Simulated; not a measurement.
**PbS (Galena, Fm-3m) under uniaxial strain along [110]**

Wanted: the shifts of the zone-centre modes of PbS (Galena, Fm-3m) with strain.

Program: an electronic-structure code. Level of theory: DFT PBE, scalar-relativistic, plane waves, PAW; PAW set soft_1. Results are calculated unless marked as measured.

The database entry behind the starting cell differs from later determinations by our own check (about 0.1 % short), so it need not match the best structure at ambient conditions.

## Step 1: Starting point

The structure is cubic, space group Fm-3m (No. 225). Conventional cell: a = 5.931 Å, b = 5.931 Å, c = 5.931 Å, α = 90.00°, β = 90.00°, γ = 90.00°. S has 6 Pb at 2.97 Å nearest. Nearest to Pb lie 6 S at 2.97 Å. Farther neighbours and most contacts between anions are not listed.

## Step 2: Bringing the structure to rest

Harmonic phonons are second derivatives at a point where the forces vanish, and they are wanted at zero stress, so atoms and cell are relaxed first.

The input, input.yaml:

```yaml
crystal:
  lattice:
    - [0.0, 2.96575, 2.96575]
    - [2.96575, 0.0, 2.96575]
    - [2.96575, 2.96575, 0.0]
  atoms:
    - { symbol: S, position: [0.5, 0.5, 0.5] }
    - { symbol: Pb, position: [0.0, 0.0, 0.0] }
kpoints:
  mp_grid: { grid: [10, 10, 10] }
hamiltonian:
  xc: pbe
  pseudopotentials: { kind: paw, paw: { folder: soft_1 } }
scf:
  occupations: { method: gaussian, width: 0.02 }
output:
  forces: true
  stress: true
  eigenvalues: true
  write_density: true
  write_potential: true
  elf: true
  volumetric_format: npy
relax:
  adjacent_minimum: "off"
  f_tol: 0.005
  max_steps: 80
  cell: { stress_tol: 0.05 }
```

Command:

```console
dft run input.yaml --threads 4 --pin off --max-ram 10240MiB --backend cpu --events-out ev --progress --plain --runs-dir out
```

Numbers of over 12 decimals in the logs are rounded to 6 here.

Output:

```text
Engine: dft, x86_64-unknown-linux-gnu
Pseudopotentials: kind: paw
Pseudopotential: S, paw, valence charge 6, recommended cutoff 420 eV (normal), soft_1/S.paw
Pseudopotential: Pb, paw, valence charge 14, recommended cutoff 420 eV (normal), soft_1/Pb.paw
Functional definition: PBE
  parameter kappa = 0.804
  parameter beta = 0.066725
  exchange = pbe_x(kappa = kappa, mu = beta*pi^2/3)
  correlation = pbe_c(beta = beta)
Crystal: 2 atoms, lattice volume = 52.172 Å³
Basis set: ecut = 420 eV, 965 PW (Γ), exchange–correlation on 60×60×60 points (8 copies of the dense FFT grid, shifted against one another)
Bands: 14, of which v1, the nominal top of the filled ones, is band 10 counted from 1 (9 counted from 0)
Symmetry: 48 space group operations
Space group: Fm-3m (ITA 225), of the structure as read, at distance tolerance 3.7e-5 Å
k-points: 47 of 1000
Non-local potential: S, projectors of the file, l = 0: 2, l = 1: 2, l = 2: 1
Non-local potential: Pb, projectors of the file, l = 0: 2, l = 1: 2, l = 2: 2, l = 3: 1
PAW form: soft (Blöchl's): semilocal exchange-correlation on the pseudo side does not see the compensation charge
PAW one-centre angular grid: S, 110 points (default); XC on 64 Gauss nodes
PAW one-centre angular grid: Pb, 590 points (default); XC on 64 Gauss nodes
Initial density: superposition of atomic densities (chi_scale 0.1, normalization cell, long waves kept (reshape's long-wave potential 0.00 eV rms))
Initial wavefunctions: pseudopotential atomic-orbital guess
Functional: x = pbe(κ = 0.804, μ = 0.219515), c = pbe(β = 0.066725)
SCF iter   1: F=—  HF=-12812.264419 eV  |F-HF|=—  |Δ(HF+E_count)|=         —  Δρ=3.11e-2  dr2=1.11e0  ethr=3.10e-3  ⟨swp⟩=7.2  Hψ=4369  notcnv=0
preconditioner: auto → none  [insulator: Δε(μ)=0.743 eV  Ē_g=15.323 eV  σ=0.020 eV  W_gap=1.00  n_scr=14 (ndim 8)  ℏωp=23.0 eV  f_vac=0.000  D(μ)=0.00/eV (n_scr^D=0)  ε∞_Penn≈3.3]
SCF iter   2: F=—  HF=-12812.017608 eV  |F-HF|=—  |Δ(HF+E_count)|=   2.47e-1  Δρ=1.36e-2  dr2=1.88e-1  ethr=3.10e-3  ⟨swp⟩=2.3  Hψ=1264  notcnv=0
SCF iter   3: F=—  HF=-12811.976263 eV  |F-HF|=—  |Δ(HF+E_count)|=   4.13e-2  Δρ=1.99e-3  dr2=1.65e-3  ethr=9.42e-4  ⟨swp⟩=2.9  Hψ=1062  notcnv=0
SCF iter   4: F=—  HF=-12811.976512 eV  |F-HF|=—  |Δ(HF+E_count)|=   2.49e-4  Δρ=5.40e-4  dr2=9.05e-5  ethr=8.27e-6  ⟨swp⟩=2.0  Hψ=1686  notcnv=0
SCF iter   5: F=—  HF=-12811.976518 eV  |F-HF|=—  |Δ(HF+E_count)|=   5.78e-6  Δρ=1.17e-4  dr2=2.26e-6  ethr=4.53e-7  ⟨swp⟩=2.0  Hψ=1101  notcnv=0
SCF iter   6: F=-12811.976523 eV  HF=-12811.976523 eV  |F-HF|=4.78e-9  |Δ(HF+E_count)|=   5.38e-6  Δρ=6.23e-6  dr2=2.29e-8  ethr=5.00e-10  ⟨swp⟩=12.3  Hψ=5837  notcnv=0
SCF 1 converged in 6 iterations: F = -12811.976523 eV  dr2 = 2.29e-8
  Residual-converged pass: ⟨swp⟩=1.0  Hψ=848  notcnv=0  max |occ|·‖R‖ = 7.0e-9 eV (tolerance 1.0e-8 eV)  dr2=2.29e-8  dr2_onsite=4.55e-9  max |Δocc| = 8.2e-46
  greatest PAW one-centre occupation: 0.982 electrons in one spin orbital (limit 2), on the Pb atom at site 1 (counted from 0), in its partial waves of l = 2
relax step   1: F+E_penalty+E_count = -12811.97652308 eV  Δ(F+E_penalty+E_count) = +0.000e0 eV  max|allowed force component| = 4.076e-30 eV/Å  Δτ_max = 0.0000 Å  P = +2.241 GPa  Ω = 52.172 Å³  (6 SCF iters, dr2 threshold 1.00e-7 eV, accepted)
Crystal: 2 atoms, lattice volume = 55.446 Å³
Basis set: ecut = 420 eV, 1067 PW (Γ), exchange–correlation on 60×60×60 points (8 copies of the dense FFT grid, shifted against one another)
Initial density: handed on by an earlier stage of this run
Initial wavefunctions: those handed on with the density
iter 1 solved again at ethr=7.25e-6 eV; its pass at ethr=3.10e-3 eV (dr2=1.45e-3 eV) is discarded
SCF iter   1: F=—  HF=-12811.985566 eV  |F-HF|=—  |Δ(HF+E_count)|=         —  Δρ=1.22e-3  dr2=1.22e-3  ethr=7.25e-6  ⟨swp⟩=2.5  Hψ=5670  notcnv=0
preconditioner: auto → none  [insulator: Δε(μ)=0.573 eV  Ē_g=15.265 eV  σ=0.020 eV  W_gap=1.00  n_scr=14 (ndim 8)  ℏωp=22.3 eV  f_vac=0.007  D(μ)=0.00/eV (n_scr^D=0)  ε∞_Penn≈3.1]
SCF iter   2: F=—  HF=-12811.985702 eV  |F-HF|=—  |Δ(HF+E_count)|=   1.35e-4  Δρ=6.36e-4  dr2=2.72e-4  ethr=6.09e-6  ⟨swp⟩=2.6  Hψ=883  notcnv=0
SCF iter   3: F=—  HF=-12811.985823 eV  |F-HF|=—  |Δ(HF+E_count)|=   1.22e-4  Δρ=1.22e-4  dr2=7.59e-6  ethr=1.36e-6  ⟨swp⟩=2.1  Hψ=953  notcnv=0
SCF iter   4: F=—  HF=-12811.985822 eV  |F-HF|=—  |Δ(HF+E_count)|=   1.57e-6  Δρ=2.65e-5  dr2=4.49e-7  ethr=3.80e-8  ⟨swp⟩=2.0  Hψ=1102  notcnv=0
iter 5 did not close the SCF: its close was put off for the readings that it lacked (scf_convergence_deferred on its scf_iter line)
SCF iter   5: F=-12811.985822 eV  HF=-12811.985822 eV  |F-HF|=4.81e-9  |Δ(HF+E_count)|=   3.16e-7  Δρ=3.19e-6  dr2=4.34e-9  ethr=2.25e-9  ⟨swp⟩=2.0  Hψ=882  notcnv=0
SCF iter   6: F=-12811.985822 eV  HF=-12811.985822 eV  |F-HF|=2.26e-10  |Δ(HF+E_count)|=   6.69e-9  Δρ=5.57e-7  dr2=9.20e-11  ethr=2.17e-11  ⟨swp⟩=6.0  Hψ=3813  notcnv=0
SCF 2 converged in 6 iterations: F = -12811.985822 eV  dr2 = 9.20e-11
  greatest PAW one-centre occupation: 0.981 electrons in one spin orbital (limit 2), on the Pb atom at site 1 (counted from 0), in its partial waves of l = 2
relax step   2: F+E_penalty+E_count = -12811.98582224 eV  Δ(F+E_penalty+E_count) = -9.299e-3 eV  max|allowed force component| = 2.892e-30 eV/Å  Δτ_max = 0.0000 Å  P = -1.104 GPa  Ω = 55.446 Å³  energy of the carried Pulay correction = -4.816e-4 eV  (6 SCF iters, dr2 threshold 2.00e-7 eV, accepted)
Crystal: 2 atoms, lattice volume = 54.321 Å³
iter 1 solved again at ethr=1.02e-6 eV; its pass at ethr=3.10e-3 eV (dr2=2.05e-4 eV) is discarded
SCF iter   1: F=—  HF=-12811.990174 eV  |F-HF|=—  |Δ(HF+E_count)|=         —  Δρ=4.06e-4  dr2=1.31e-4  ethr=1.02e-6  ⟨swp⟩=3.0  Hψ=5293  notcnv=0
preconditioner: auto → none  [insulator: Δε(μ)=0.504 eV  Ē_g=15.336 eV  σ=0.020 eV  W_gap=1.00  n_scr=14 (ndim 8)  ℏωp=22.5 eV  f_vac=0.000  D(μ)=0.00/eV (n_scr^D=0)  ε∞_Penn≈3.2]
SCF iter   2: F=—  HF=-12811.990177 eV  |F-HF|=—  |Δ(HF+E_count)|=   3.08e-6  Δρ=2.10e-4  dr2=2.84e-5  ethr=6.57e-7  ⟨swp⟩=1.9  Hψ=823  notcnv=0
SCF iter   3: F=—  HF=-12811.990188 eV  |F-HF|=—  |Δ(HF+E_count)|=   1.07e-5  Δρ=3.26e-5  dr2=5.76e-7  ethr=1.42e-7  ⟨swp⟩=2.3  Hψ=919  notcnv=0
iter 4 did not close the SCF: its close was put off for the readings that it lacked (scf_convergence_deferred on its scf_iter line)
SCF iter   4: F=-12811.990188 eV  HF=-12811.990188 eV  |F-HF|=1.33e-8  |Δ(HF+E_count)|=   2.32e-7  Δρ=8.75e-6  dr2=4.18e-8  ethr=2.88e-9  ⟨swp⟩=2.0  Hψ=1109  notcnv=0
iter 5 did not close the SCF: its close was put off for the readings that it lacked (scf_convergence_deferred on its scf_iter line)
SCF iter   5: F=-12811.990188 eV  HF=-12811.990188 eV  |F-HF|=2.11e-10  |Δ(HF+E_count)|=   2.68e-8  Δρ=7.17e-7  dr2=1.62e-10  ethr=2.09e-10  ⟨swp⟩=2.2  Hψ=935  notcnv=0
SCF iter   6: F=-12811.990188 eV  HF=-12811.990188 eV  |F-HF|=7.28e-12  |Δ(HF+E_count)|=  3.27e-10  Δρ=1.43e-7  dr2=6.71e-12  ethr=1.00e-12  ⟨swp⟩=5.2  Hψ=3336  notcnv=0
SCF 3 converged in 6 iterations: F = -12811.990188 eV  dr2 = 6.71e-12
relax step   3: F+E_penalty+E_count = -12811.99018817 eV  Δ(F+E_penalty+E_count) = -4.366e-3 eV  max|allowed force component| = 3.944e-30 eV/Å  Δτ_max = 0.0000 Å  P = -0.075 GPa  Ω = 54.321 Å³  energy of the carried Pulay correction = -3.195e-4 eV  (6 SCF iters, dr2 threshold 2.00e-7 eV, accepted)
[...]
relax step   4: F+E_penalty+E_count = -12811.99021691 eV  Δ(F+E_penalty+E_count) = -2.874e-5 eV  max|allowed force component| = 2.120e-30 eV/Å  Δτ_max = 0.0000 Å  P = -0.003 GPa  Ω = 54.247 Å³  energy of the carried Pulay correction = -3.087e-4 eV  (6 SCF iters, accepted)
Initial wavefunctions: pseudopotential atomic-orbital guess (no wavefunctions were taken with the density)
iter 1 solved again at ethr=3.80e-7 eV; its pass at ethr=3.10e-3 eV (dr2=7.60e-5 eV) is discarded
SCF iter   1: F=—  HF=-12811.990517 eV  |F-HF|=—  |Δ(HF+E_count)|=         —  Δρ=6.10e-5  dr2=3.16e-7  ethr=3.80e-7  ⟨swp⟩=4.1  Hψ=6520  notcnv=0
SCF iter   2: F=—  HF=-12811.990520 eV  |F-HF|=—  |Δ(HF+E_count)|=   3.45e-6  Δρ=2.89e-5  dr2=5.72e-8  ethr=1.58e-9  ⟨swp⟩=2.0  Hψ=1106  notcnv=0
SCF iter   3: F=—  HF=-12811.990522 eV  |F-HF|=—  |Δ(HF+E_count)|=   1.59e-6  Δρ=5.69e-6  dr2=2.12e-9  ethr=2.86e-10  ⟨swp⟩=2.8  Hψ=1108  notcnv=0
SCF iter   4: F=—  HF=-12811.990522 eV  |F-HF|=—  |Δ(HF+E_count)|=   6.36e-8  Δρ=4.34e-7  dr2=3.71e-11  ethr=1.06e-11  ⟨swp⟩=2.0  Hψ=1122  notcnv=0
iter 5 did not close the SCF: its close was put off for the readings that it lacked (scf_convergence_deferred on its scf_iter line)
SCF iter   5: F=-12811.990522 eV  HF=-12811.990522 eV  |F-HF|=0.00e0  |Δ(HF+E_count)|=  1.46e-10  Δρ=1.86e-8  dr2=1.01e-13  ethr=1.00e-12  ⟨swp⟩=1.0  Hψ=658  notcnv=0
SCF iter   6: F=-12811.990522 eV  HF=-12811.990522 eV  |F-HF|=3.64e-12  |Δ(HF+E_count)|=  3.64e-12  Δρ=4.13e-9  dr2=9.07e-15  ethr=1.00e-12  ⟨swp⟩=4.4  Hψ=2669  notcnv=0
SCF 5 converged in 6 iterations: F = -12811.990522 eV  dr2 = 9.07e-15
relax step   5: F+E_penalty+E_count = -12811.99052206 eV  Δ(F+E_penalty+E_count) = -3.052e-4 eV  max|allowed force component| = 1.775e-30 eV/Å  Δτ_max = 0.0000 Å  P = -0.002 GPa  Ω = 54.247 Å³  stress off target by 2.19e-3 GPa  SCF on the basis re-selected at this cell (its energy is not comparable with the rows above)  (6 SCF iters)
basis re-selected at this cell: Δ(F+E_penalty+E_count) = -3.052e-4 eV, ΔP = +0.000 GPa vs the last step (what re-selecting the basis moved, of the pressure what is left beyond the Pulay correction that the steps carried, after the strain that the cell walked since its last selection, with what the two solves' SCF thresholds leave and, on support functions, any second-order correction that the steps lacked; it is no m [...]
SCF converged after 6 iterations
Free energy (F): -12811.990522 eV
Harris-Foulkes:  -12811.990522 eV  (|F-HF|=3.64e-12)
Internal energy: -12811.990522 eV  (E = F + TS)
E sigma→0 (E₀):  -12811.990522 eV
Fermi energy:    8.170031 eV
--- Per-component energies (eV) ---
  E_band       = -62.522883
  E_kinetic    = 396.011031
  E_local      = -1216.731268  (includes V_loc(G=0)·N_el)
  E_nonlocal   = 339.388764
  E_hartree    = 457.077439
  E_xc         = -295.269985
  E_vxc        = -221.063053  (∫ρ·V_xc dr)
  E_paw        = -10998.662373  (= ΣΔE_a)
  E_vpaw       = -274.283228  (= ΣTr[D̂ρ^β])
  E_aug_tail   = -0.000007  (compensation charges beyond the density's cutoff)
  E_ewald      = -1493.804123
  E_smearing   = -0.000000  (= −TS)
  E_closure    = 0.000000  (closes the sum)
  Σ components = -12811.990522   (vs F -12811.990522, Δ=0.00e0)
--- Forces (eV/Å), atoms counted from 1 ---
  atom   1  S      0.00000000    -0.00000000     0.00000000
  atom   2  Pb    -0.00000000    -0.00000000     0.00000000
  max |Σ_I F_I| component: 2.76e-30 eV/Å
--- Stress (GPa, compression-positive) ---
       -0.002191      -0.000000      -0.000000
       -0.000000      -0.002191      -0.000000
       -0.000000      -0.000000      -0.002191
  P = ⅓ Tr σ = -0.0022 GPa (-0.022 kbar)
--- Band table (eV; the first three rows and the last of 47) ---
  k-point 0: bands = [... 6 lower, 1.8528, 5.9772, 5.9772, 5.9772, 13.0598, 13.0598, 13.0598, 14.7606]
  k-point 1: bands = [... 6 lower, 1.5928, 6.0020, 6.0020, 6.1693, 12.2333, 12.5591, 12.5591, 14.7180]
  k-point 2: bands = [... 6 lower, 0.9629, 6.0744, 6.0744, 6.6073, 10.9282, 11.6417, 11.6417, 14.7209]
  k-point 46: bands = [... 6 lower, 0.2028, 3.5855, 4.0910, 6.7034, 10.5540, 12.3951, 12.8376, 15.2294]
--- Relaxed structure (4 steps of the walk, 4 accepted, 1 SCFs on fresh bases) ---
  F+E_penalty+E_count = -12811.99052206 eV   max|allowed force component| = 1.775e-30 eV/Å   (the final SCF, on the basis selected at the relaxed cell)
  cell:  # Å, volume = 54.2471 Å³
    - [0, 3.004568, 3.004568]
    - [3.004568, 0, 3.004568]
    - [3.004568, 3.004568, 0]
  atoms:
    - { symbol: S, position: [0.5, 0.5, 0.5] }
    - { symbol: Pb, position: [0, 0, 0] }
```

Run time: 7.2 s. Hardware: 4 threads of Intel Xeon at 2.50GHz (Skylake/Cascade Lake), shared host; peak memory 0.39 GiB.

Relaxation path:

```csv
step,energy less that of the first step (eV),largest force component (eV/Å),pressure (GPa),volume (Å³)
1,0.0000,0.0000,2.24,52.17
2,-0.0093,0.0000,-1.10,55.45
3,-0.0137,0.0000,-0.07,54.32
4,-0.0137,0.0000,0.00,54.25
5*,-0.0140,0.0000,0.00,54.25
```

Relaxation steps marked * repeat the geometry before them on a plane-wave basis chosen anew for their cell, so energy and pressure can jump there.

Forces are held to the 48 operations that the run works with; a distortion that breaks them can't arise in this run.

```csv
"conventional cell, symmetrised",before,after,change
a (Å),5.931,6.009,+1.3 %
b (Å),5.931,6.009,+1.3 %
c (Å),5.931,6.009,+1.3 %
volume (Å³/atom),26.09,27.12,+4.0 %
```

Final coordinates:

```
S Pb
1.0
     0.00000    3.00457    3.00457
     3.00457    0.00000    3.00457
     3.00457    3.00457    0.00000
S Pb
1 1
Cartesian
  3.0046 3.0046 3.0046
  0.0000 0.0000 0.0000
```

Numbers from this step:

- pressure: -0.002191 GPa
- gap on the k-mesh: 0.5006 eV
- volume per atom: 27.12 Å³

Valence density in the ac plane of the conventional cell at fractional y = 0.000, with atoms of S and Pb within 0.2 Å of it. It is the smooth field of the valence electrons, not physical close to the nuclei.

Ten steps, logarithmic in the rise over the least value, from '_' (0.0 e/Å³) to '@' (7.5 e/Å³), each cell a mean:
```
@@%%**--::--++++==++++==::::++##@@
%%##==::..::==++++++==--::..--**##
++==::..__..::======--::..__::--++
::::..______..::::::::..______..::
::::..______..::::::..______..::::
==--::..__..::==++==--::__..::--==
++++==::..::==##%%##**--..::--==++
==++++--::--**%%@@@@##==::::==++++
--++++--::--**@@@@@@%%++::::==++==
++++==--::--++%%@@%%##==::::==++++
++==--::..::--++****==::....::==++
----::______::------::..____..::--
::::..______..::::::..________..::
----..______::------::..____..::--
**++--....::--==++++==::....::==**
%%%%++--::--==++++++++--::::==##%%
@@%%**--::--++++--==++==::::++%%@@
```
Columns run along a (6.0 Å), rows up along c (6.0 Å), edges of the conventional cell, whose origin can differ from the input's. Atoms in or near the plane, at fractional coordinates: S at (0.50, 0.00), S at (0.00, 0.50), Pb at (0.00, 0.00), Pb at (0.50, 0.50).

Electrostatic potential energy in the ac plane of the conventional cell at fractional y = 0.000, with atoms of S and Pb within 0.2 Å of it. With pseudopotentials it is smooth inside the atoms' cores, unlike the true potential.

Values in eV, 9 rows by 16 columns, each cell a mean:
```
-32 -32 -14   5   9   6 -12 -28 -29 -22   0   9   8  -3 -27 -32
 -6  -1   6   9  11  11   9   5   4   7  10  11  10   8   3  -5
  7   9  10  11  11   9   6   3   2   5   8  10  11  11  10   8
-24 -14   4  10   8   0 -20 -30 -31 -27  -8   6  10   8  -5 -22
-26 -31  -5   8   7  -8 -32 -30 -28 -33 -21   3   9   4 -22 -30
-15  -5   7  10   9   3 -12 -24 -26 -19  -2   7  10   9   1 -12
  8   9  10  11  11  10   8   7   6   8   9  11  11  11   9   8
-17  -9   2   8  11  10   6  -2  -4   3   9  11  10   6  -4 -14
-30 -33 -19   3   9   5 -18 -31 -28 -28  -3   8   7  -6 -31 -31
```
Columns run along a (6.0 Å; values clipped at the 3rd and 97th percentile), rows up along c (6.0 Å), edges of the conventional cell, whose origin can differ from the input's. Atoms in or near the plane, at fractional coordinates: S at (0.50, 0.00), S at (0.00, 0.50), Pb at (0.00, 0.00), Pb at (0.50, 0.50).

ELF in the ac plane of the conventional cell at fractional y = 0.000, with atoms of S and Pb within 0.2 Å of it. It is the smooth field of the valence electrons, not physical close to the nuclei.

Ten even steps from '_' (0.02) to '@' (0.84), each cell a mean:
```
__::==----##@@**..==@@@@++::==--__
--====::::**@@@@%%@@@@%%==::--++--
====--....==##@@@@@@%%**::..::--==
::::..____..--==++++==::____..::::
++==--..____..::::::::..____::==++
@@@@##==....--======--::..::**%%@@
%%@@@@**::::====--==++--::==%%@@@@
::**@@##----==::__..====::++@@@@==
__++@@##----==..____--==::++@@%%..
++%%@@##::--==--..::====::==@@@@**
@@@@%%++::::==========--..--##@@@@
####++::__..::------::..__..==**##
--::::______::::----::..____..::--
----::..__::++######**==..__..::--
======::::++%%@@@@@@@@##--..--====
..--==--::##@@%%++**@@@@==::====::
__..==----##@@++__::%%@@++::==--__
```
Columns run along a (6.0 Å), rows up along c (6.0 Å), edges of the conventional cell, whose origin can differ from the input's. Atoms in or near the plane, at fractional coordinates: S at (0.50, 0.00), S at (0.00, 0.50), Pb at (0.00, 0.00), Pb at (0.50, 0.50).

In this step the volume went from 26.09 to 27.12 Å³/atom.

## Step 3: Tight relaxation

A first tight relaxation and response on 12×12×12 k points, not shown, drew a warning on the mesh, so the tight relaxation is repeated on 16×16×16 points.

The input, input.yaml:

```yaml
crystal:
  lattice:
    - [0.0, 3.0045684586, 3.0045684586]
    - [3.0045684586, 0.0, 3.0045684586]
    - [3.0045684586, 3.0045684586, 0.0]
  atoms:
    - { symbol: S, position: [0.5, 0.5, 0.5] }
    - { symbol: Pb, position: [0.0, 0.0, 0.0] }
kpoints:
  mp_grid: { grid: [16, 16, 16] }
hamiltonian:
  xc: pbe
  pseudopotentials: { kind: paw, paw: { folder: soft_1 } }
scf:
  occupations: { method: fixed }
output:
  forces: true
  stress: true
  eigenvalues: true
relax:
  adjacent_minimum: "off"
  f_tol: 0.001
  max_steps: 60
  cell: { stress_tol: 0.01 }
```

Output:

```text
[...]
Crystal: 2 atoms, lattice volume = 54.247 Å³
Basis set: ecut = 420 eV, 1067 PW (Γ), exchange–correlation on 60×60×60 points (8 copies of the dense FFT grid, shifted against one another)
Bands: 14, of which v1, the nominal top of the filled ones, is band 10 counted from 1 (9 counted from 0)
Symmetry: 48 space group operations
[...]
k-points: 145 of 4096
[...]
k-point 144: bands = [... 6 lower, 0.1502, 3.8292, 3.8292, 7.0137, 10.1719, 12.6091, 12.6091, 16.0502]
--- Relaxed structure (1 steps of the walk, 1 accepted, 1 SCFs on fresh bases) ---
[...]
cell:  # Å, volume = 54.2471 Å³
    - [0.0, 3.0045684586, 3.0045684586]
    - [3.0045684586, 0.0, 3.0045684586]
    - [3.0045684586, 3.0045684586, 0.0]
  atoms:
    - { symbol: S, position: [0.5, 0.5, 0.5] }
    - { symbol: Pb, position: [0.0, 0.0, 0.0] }
[key lines of the parts left out:]
SCF converged after 6 iterations
Free energy (F): -12811.990435 eV
Fermi energy:    7.919859 eV
P = ⅓ Tr σ = -0.0008 GPa (-0.008 kbar)
```

Elapsed: 8.8 s, on 4 threads; peak memory 0.45 GiB.

Little changed from the start: no atom moved by 0.005 Å and no cell edge by 0.1 %.

This step gave:

- pressure: -8.43e-4 GPa
- gap on the k-mesh: 0.5005 eV

The forces vanish by symmetry and the pressure is -0.001 GPa, within the tolerances set. The cell now holds 27.12 Å³/atom.

(Continued in part 2 of 3.)

[Logs are printed without paths, hosts, clocks, repeated set-up lines and the standing remarks that a program may print on its own settings, such as how far it seeks lower states.]

[Hosts, paths, dates, database ids (printed as entryN), source tags and the programs' standing remarks are cut or masked in the printed files.]
